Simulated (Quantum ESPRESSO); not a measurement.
# Monolayer CaHBr: surface electronic structure

Wanted: the bands by layer, the work function or ionisation potential, and valence spectra of monolayer CaHBr.

Program: Quantum ESPRESSO 7.5. Level of theory: DFT, PBEsol, plane waves, ultrasoft GBRV pseudopotentials, scalar-relativistic, in the first sound run; inputs show where later runs differ. Results are calculated unless marked as measured.

## (1) The starting structure

It takes space group P4/nmm (No. 129, tetragonal). The conventional cell has a = 3.858 Å, b = 3.858 Å, c = 7.911 Å, α = 90.00°, β = 90.00°, γ = 90.00°. Br has 5 Ca at 3.11 to 3.72 Å and 4 H at 3.25 Å nearest. Nearest to Ca lie 4 H at 2.22 Å and 5 Br at 3.11 to 3.72 Å and 4 Ca at 3.51 Å. Nearest to H lie 4 Ca at 2.22 Å. Farther neighbours and most contacts between anions are not listed.

## (2) The crystal that the slab is cut from

The crystal itself, as given and without relaxation, is the reference for what the surface changes.

Input file scf.in:

```
&control
  calculation = 'scf'
  prefix = 'pes'
  outdir = './tmp'
  pseudo_dir = './pp'
  tprnfor = .true.
  tstress = .true.
/
&system
  ibrav = 0
  nat = 6
  ntyp = 3
  ecutwfc = 40.0
  ecutrho = 200.0
  occupations = 'smearing'
  nbnd = 22
  smearing = 'fd'
  degauss = 0.00147
/
&electrons
  conv_thr = 3.6e-08
  mixing_beta = 0.5
  electron_maxstep = 120
/
ATOMIC_SPECIES
Br 79.9040 br_pbesol_v1.4.uspp.F.UPF
Ca 40.0780 ca_pbesol_v1.uspp.F.UPF
H 1.0080 h_pbesol_v1.4.uspp.F.UPF
CELL_PARAMETERS angstrom
 3.858000000 0.000000000 0.000000000
 0.000000000 3.858000000 0.000000000
 0.000000000 0.000000000 7.911000000
ATOMIC_POSITIONS crystal
Br 0.500000000 0.000000000 0.330000000
Br 0.000000000 0.500000000 0.670000000
Ca 0.500000000 0.000000000 0.860000000
Ca 0.000000000 0.500000000 0.140000000
H 0.500000000 0.500000000 0.000000000
H 0.000000000 0.000000000 0.000000000
K_POINTS automatic
6 6 4 0 0 0
```

Launch:

```console
> OMP_NUM_THREADS=1 mpirun -n 4 pw.x -nk 4 -in scf.in > scf.out
```

What it wrote:

```text
Program PWSCF v.7.5 starts

     This program is part of the open-source Quantum ESPRESSO suite
     for quantum simulation of materials; please cite
         "P. Giannozzi et al., J. Phys.:Condens. Matter 21 395502 (2009);
         "P. Giannozzi et al., J. Phys.:Condens. Matter 29 465901 (2017);
         "P. Giannozzi et al., J. Chem. Phys. 152 154105 (2020);
          URL
     in publications or presentations arising from this work. More details at

     Parallel version (MPI & OpenMP), running on       4 processor cores
     Number of MPI processes:                 4
     Threads/MPI process:                     1

     MPI processes distributed on     1 nodes
     333308 MiB available memory on the printing compute node when the environment starts

     Current dimensions of program PWSCF are:
     Max number of different atomic species (ntypx) = 10
     Max number of k-points (npk) =  40000
     Max angular momentum in pseudopotentials (lmaxx) =  4
     Message from routine setup:
     using ibrav=0 with symmetry is DISCOURAGED, use correct ibrav instead

     K-points division:     npool     =       4
     Subspace diagonalization in iterative solution of the eigenvalue problem:
     a serial algorithm will be used

     G-vector sticks info
     --------------------
     sticks:   dense  smooth     PW     G-vecs:    dense   smooth      PW
     Sum         853     673    213                38047    27189    4573

     Using Slab Decomposition

     bravais-lattice index     =            0
     lattice parameter (alat)  =       7.2906  a.u.
     unit-cell volume          =     794.6071 (a.u.)^3
     number of atoms/cell      =            6
     number of atomic types    =            3
     number of electrons       =        36.00
     number of Kohn-Sham states=           22
     kinetic-energy cutoff     =      40.0000  Ry
     charge density cutoff     =     200.0000  Ry
     scf convergence threshold =      3.6E-08
     mixing beta               =       0.5000
     number of iterations used =            8  plain     mixing
     Exchange-correlation= SLA  PW   PSX  PSC
                           (   1   4  10   8   0   0   0)

     celldm(1)=   7.290563  celldm(2)=   0.000000  celldm(3)=   0.000000
     celldm(4)=   0.000000  celldm(5)=   0.000000  celldm(6)=   0.000000

     crystal axes: (cart. coord. in units of alat)
               a(1) = (   1.000000   0.000000   0.000000 )
               a(2) = (   0.000000   1.000000   0.000000 )
               a(3) = (   0.000000   0.000000   2.050544 )

     reciprocal axes: (cart. coord. in units 2 pi/alat)
               b(1) = (  1.000000  0.000000  0.000000 )
               b(2) = (  0.000000  1.000000  0.000000 )
               b(3) = (  0.000000  0.000000  0.487675 )

     PseudoPot. # 1 for Br read from file:
     ./pp/br_pbesol_v1.4.uspp.F.UPF
     Pseudo is Ultrasoft + core correction, Zval =  7.0
     Generated by new atomic code, or converted to UPF format
     Using radial grid of  879 points,  6 beta functions with:
                l(1) =   0
                l(2) =   0
                l(3) =   1
                l(4) =   1
                l(5) =   2
                l(6) =   2
     Q(r) pseudized with  8 coefficients,  rinner =    1.200   1.200   1.200
                                                       1.200   1.200

     PseudoPot. # 2 for Ca read from file:
     ./pp/ca_pbesol_v1.uspp.F.UPF
     Pseudo is Ultrasoft + core correction, Zval = 10.0
     Generated by new atomic code, or converted to UPF format
     Using radial grid of  845 points,  6 beta functions with:
                l(1) =   0
                l(2) =   0
                l(3) =   1
                l(4) =   1
                l(5) =   2
                l(6) =   2
     Q(r) pseudized with  8 coefficients,  rinner =    1.500   1.500   1.500
                                                       1.500   1.500

     PseudoPot. # 3 for H  read from file:
     ./pp/h_pbesol_v1.4.uspp.F.UPF
     Pseudo is Ultrasoft, Zval =  1.0
     Generated by new atomic code, or converted to UPF format
     Using radial grid of  615 points,  2 beta functions with:
                l(1) =   0
                l(2) =   0
     Q(r) pseudized with  8 coefficients,  rinner =    0.700

     atomic species   valence    mass     pseudopotential
     Br                7.00    79.90400     Br( 1.00)
     Ca               10.00    40.07800     Ca( 1.00)
     H                 1.00     1.00800     H ( 1.00)

     16 Sym. Ops., with inversion, found ( 8 have fractional translation)

   Cartesian axes

     site n.     atom                  positions (alat units)
         1        Br     tau(   1) = (   0.5000000   0.0000000   0.6766796  )
         2        Br     tau(   2) = (   0.0000000   0.5000000   1.3738647  )
         3        Ca     tau(   3) = (   0.5000000   0.0000000   1.7634681  )
         4        Ca     tau(   4) = (   0.0000000   0.5000000   0.2870762  )
         5        H      tau(   5) = (   0.5000000   0.5000000   0.0000000  )
         6        H      tau(   6) = (   0.0000000   0.0000000   0.0000000  )

     number of k points=    30  Fermi-Dirac smearing, width (Ry)=  0.0015
                       cart. coord. in units 2pi/alat
        k(    1) = (   0.0000000   0.0000000   0.0000000), wk =   0.0138889
        k(    2) = (   0.0000000   0.0000000   0.1219188), wk =   0.0277778
        k(    3) = (   0.0000000   0.0000000  -0.2438377), wk =   0.0138889
        k(    4) = (   0.0000000   0.1666667   0.0000000), wk =   0.0555556
        k(    5) = (   0.0000000   0.1666667   0.1219188), wk =   0.1111111
        k(    6) = (   0.0000000   0.1666667  -0.2438377), wk =   0.0555556
        k(    7) = (   0.0000000   0.3333333   0.0000000), wk =   0.0555556
        k(    8) = (   0.0000000   0.3333333   0.1219188), wk =   0.1111111
        k(    9) = (   0.0000000   0.3333333  -0.2438377), wk =   0.0555556
        k(   10) = (   0.0000000  -0.5000000   0.0000000), wk =   0.0277778
        k(   11) = (   0.0000000  -0.5000000   0.1219188), wk =   0.0555556
        k(   12) = (   0.0000000  -0.5000000  -0.2438377), wk =   0.0277778
        k(   13) = (   0.1666667   0.1666667   0.0000000), wk =   0.0555556
        k(   14) = (   0.1666667   0.1666667   0.1219188), wk =   0.1111111
        k(   15) = (   0.1666667   0.1666667  -0.2438377), wk =   0.0555556
        k(   16) = (   0.1666667   0.3333333   0.0000000), wk =   0.1111111
[...]
k(   23) = (   0.3333333   0.3333333   0.1219188), wk =   0.1111111
[...]
estimated scf accuracy    <       0.00000042 Ry

     iteration # 12     ecut=    40.00 Ry     beta= 0.50
     Davidson diagonalization with overlap
     ethr =  1.16E-09,  avg # of iterations =  1.3

     total cpu time spent up to now is       13.9 secs

     total energy              =    -233.60068868 Ry
     estimated scf accuracy    <       0.00000014 Ry

     iteration # 13     ecut=    40.00 Ry     beta= 0.50
     Davidson diagonalization with overlap
     ethr =  3.88E-10,  avg # of iterations =  4.5

     total cpu time spent up to now is       14.8 secs

     End of self-consistent calculation

          k = 0.0000 0.0000 0.0000 (  3439 PWs)   bands (ev):

   -34.6525 -34.6106 -15.8821 -15.7327 -15.7327 -15.7111 -15.6286 -15.6286
    -9.3685  -9.0298   0.0178   2.7904   3.0948   3.1218   3.2511   3.2511
     3.6679   3.6679   8.3844   8.4342   9.1322   9.1322

          k = 0.0000 0.0000 0.1219 (  3426 PWs)   bands (ev):

   -34.6525 -34.6106 -15.8815 -15.7327 -15.7327 -15.7118 -15.6286 -15.6286
    -9.3533  -9.0458   0.1048   2.0918   3.1229   3.2391   3.2391   3.6824
     3.6824   3.8548   8.3648   8.3907   9.1292   9.1292

          k = 0.0000 0.0000-0.2438 (  3422 PWs)   bands (ev):

   -34.6525 -34.6106 -15.8809 -15.7327 -15.7327 -15.7126 -15.6286 -15.6286
    -9.3362  -9.0636   0.2131   1.7176   3.1240   3.2277   3.2277   3.6961
     3.6961   4.2906   8.2237   8.3497   9.1262   9.1262

          k = 0.0000 0.1667 0.0000 (  3395 PWs)   bands (ev):

   -34.6480 -34.6117 -15.8774 -15.7920 -15.7232 -15.6832 -15.6570 -15.6329
    -9.2951  -8.9998   0.2355   2.3492   2.5641   2.9152   3.3031   3.4209
     3.6566   3.7621   8.3394   8.6675   8.9584   8.9719

          k = 0.0000 0.1667 0.1219 (  3409 PWs)   bands (ev):

   -34.6480 -34.6117 -15.8771 -15.7924 -15.7232 -15.6834 -15.6569 -15.6329
    -9.2831  -9.0119   0.2823   2.0618   2.5795   3.1248   3.2602   3.2883
     3.6738   3.9988   8.4246   8.6991   8.8716   8.9617

          k = 0.0000 0.1667-0.2438 (  3408 PWs)   bands (ev):

   -34.6480 -34.6117 -15.8767 -15.7927 -15.7232 -15.6837 -15.6568 -15.6330
    -9.2700  -9.0252   0.3363   1.8382   2.7500   2.8605   3.2748   3.4408
     3.6898   4.1396   8.6202   8.6827   8.7827   8.9652

          k = 0.0000 0.3333 0.0000 (  3381 PWs)   bands (ev):

   -34.6368 -34.6158 -15.8818 -15.8634 -15.6990 -15.6951 -15.6777 -15.6468
    -9.1281  -8.9551   0.7740   1.5344   1.8254   2.5784   3.4220   3.5914
     3.6164   3.8220   8.3693   8.7652   8.8322   9.2686

          k = 0.0000 0.3333 0.1219 (  3395 PWs)   bands (ev):

   -34.6368 -34.6158 -15.8819 -15.8638 -15.6990 -15.6947 -15.6776 -15.6468
    -9.1227  -8.9599   0.6590   1.6026   1.9300   2.8171   3.1894   3.4072
     3.6313   3.8467   8.5574   8.8635   8.9007   9.3851

          k = 0.0000 0.3333-0.2438 (  3378 PWs)   bands (ev):

[...]
3.6444   3.7064   8.7728   8.8988   9.1614   9.3796

          k = 0.0000-0.5000 0.0000 (  3382 PWs)   bands (ev):

[...]
3.7581   3.7581   8.6196   8.6196   9.1047   9.1047

          k = 0.0000-0.5000 0.1219 (  3374 PWs)   bands (ev):

[...]
3.5369   3.5369   8.8407   8.8407   9.1507   9.1508

          k = 0.0000-0.5000-0.2438 (  3416 PWs)   bands (ev):

[...]
3.5356   3.5356   9.0668   9.0669   9.2007   9.2007

          k = 0.1667 0.1667 0.0000 (  3401 PWs)   bands (ev):

[...]
3.3247   3.8659   8.4344   8.7416   9.1057   9.1590

          k = 0.1667 0.1667 0.1219 (  3403 PWs)   bands (ev):

[...]
3.4769   3.9384   8.4857   8.8217   9.0723   9.3920

          k = 0.1667 0.1667-0.2438 (  3390 PWs)   bands (ev):

[...]
3.5707   4.0046   8.5681   9.0009   9.0397   9.3302

          k = 0.1667 0.3333 0.0000 (  3399 PWs)   bands (ev):

[...]
3.4290   3.7379   8.5244   8.7091   8.8811   9.6714

          k = 0.1667 0.3333 0.1219 (  3397 PWs)   bands (ev):

[...]
k = 0.1667 0.3333-0.2438 (  3388 PWs)   bands (ev):

[...]
k = 0.1667-0.5000 0.0000 (  3390 PWs)   bands (ev):

[...]
k = 0.1667-0.5000 0.1219 (  3396 PWs)   bands (ev):

[...]
k = 0.1667-0.5000-0.2438 (  3412 PWs)   bands (ev):

[...]
k = 0.3333 0.3333 0.0000 (  3392 PWs)   bands (ev):

[...]
k = 0.3333 0.3333 0.1219 (  3387 PWs)   bands (ev):

[...]
k = 0.3333 0.3333-0.2438 (  3390 PWs)   bands (ev):

[...]
k = 0.3333-0.5000 0.0000 (  3384 PWs)   bands (ev):

[...]
k = 0.3333-0.5000 0.1219 (  3392 PWs)   bands (ev):

[...]
3.0931   3.0931   8.3677   8.3677   9.8834   9.8835

          k = 0.3333-0.5000-0.2438 (  3400 PWs)   bands (ev):

   -34.6195 -34.6195 -15.8744 -15.8744 -15.7582 -15.7582 -15.6797 -15.6797
    -8.8914  -8.8914   1.5256   1.5256   2.1406   2.1406   2.7569   2.7569
     3.0144   3.0144   8.5855   8.5855   9.7659   9.7659

          k =-0.5000-0.5000 0.0000 (  3356 PWs)   bands (ev):

   -34.6178 -34.6178 -15.8804 -15.8804 -15.7584 -15.7584 -15.6917 -15.6917
    -8.8593  -8.8593   1.5820   1.5820   2.2930   2.2930   2.6966   2.6966
     2.7152   2.7152   7.8576   7.8576  10.6379  10.6381

          k =-0.5000-0.5000 0.1219 (  3384 PWs)   bands (ev):

   -34.6178 -34.6178 -15.8804 -15.8804 -15.7584 -15.7584 -15.6918 -15.6918
    -8.8589  -8.8589   1.6011   1.6011   2.1988   2.1988   2.6866   2.6866
     2.7834   2.7834   8.1302   8.1302  10.3272  10.3272

          k =-0.5000-0.5000-0.2438 (  3376 PWs)   bands (ev):

   -34.6178 -34.6178 -15.8803 -15.8803 -15.7585 -15.7585 -15.6918 -15.6918
    -8.8584  -8.8584   1.6236   1.6236   2.1211   2.1211   2.6588   2.6588
     2.8504   2.8504   8.5199   8.5199   9.8752   9.8753

     the Fermi energy is     5.1268 ev

!    total energy              =    -233.60068871 Ry
     estimated scf accuracy    <          2.6E-09 Ry
     smearing contrib. (-TS)   =       0.00000000 Ry
     internal energy E=F+TS    =    -233.60068871 Ry

     The total energy is F=E-TS. E is the sum of the following terms:
     one-electron contribution =     -75.35428294 Ry
     hartree contribution      =      48.08011973 Ry
     xc contribution           =     -64.42676829 Ry
     ewald contribution        =    -141.89975722 Ry

     convergence has been achieved in  13 iterations

     Forces acting on atoms (cartesian axes, Ry/au):

     atom    1 type  1   force =     0.00000000    0.00000000   -0.02441992
     atom    2 type  1   force =     0.00000000    0.00000000    0.02441992
     atom    3 type  2   force =     0.00000000    0.00000000   -0.04428534
     atom    4 type  2   force =     0.00000000    0.00000000    0.04428534
     atom    5 type  3   force =     0.00000000    0.00000000    0.00000000
     atom    6 type  3   force =     0.00000000    0.00000000    0.00000000

     Total force =     0.071520     Total SCF correction =     0.000151

     Computing stress (Cartesian axis) and pressure

          total   stress  (Ry/bohr**3)                   (kbar)     P=       -7.35
  -0.00005465   0.00000000   0.00000000           -8.04        0.00        0.00
   0.00000000  -0.00005465   0.00000000            0.00       -8.04        0.00
   0.00000000   0.00000000  -0.00004051            0.00        0.00       -5.96

     XML data file, charge density, pseudopotentials, collected wavefunctions

     Called by init_run:

     Called by electrons:

     Called by c_bands:

     Called by *egterg:

     Called by h_psi:
                                        0.00s GPU  (     592 calls)

     General routines

     Parallel routines

=------------------------------------------------------------------------------=
   JOB DONE.
=------------------------------------------------------------------------------=
```

Elapsed: 16 s, on 4 MPI ranks of Arm Neoverse V2, shared host.

Numbers from this step:

```
free energy       : -3178.2993 eV
Fermi energy      : 5.127 eV
pressure          : -0.735 GPa
gap on the k-mesh : 3.567 eV
```

At this level the gap is 3.57 eV on the k-mesh of the self-consistent run, which can miss the band edges.

[end of part 1 of 7]

[Logs are printed without paths, hosts, clocks, repeated set-up lines and the standing remarks that a program may print on its own settings, such as how far it seeks lower states.]

[Hosts, paths, dates, database ids (printed as entryN), source tags and the programs' standing remarks are cut or masked in the printed files.]

[Maps of the electrostatic potential energy from the unnamed code leave out the sawtooth potential of an applied field or a dipole correction, so their vacuum need not be flat; work functions include it.]
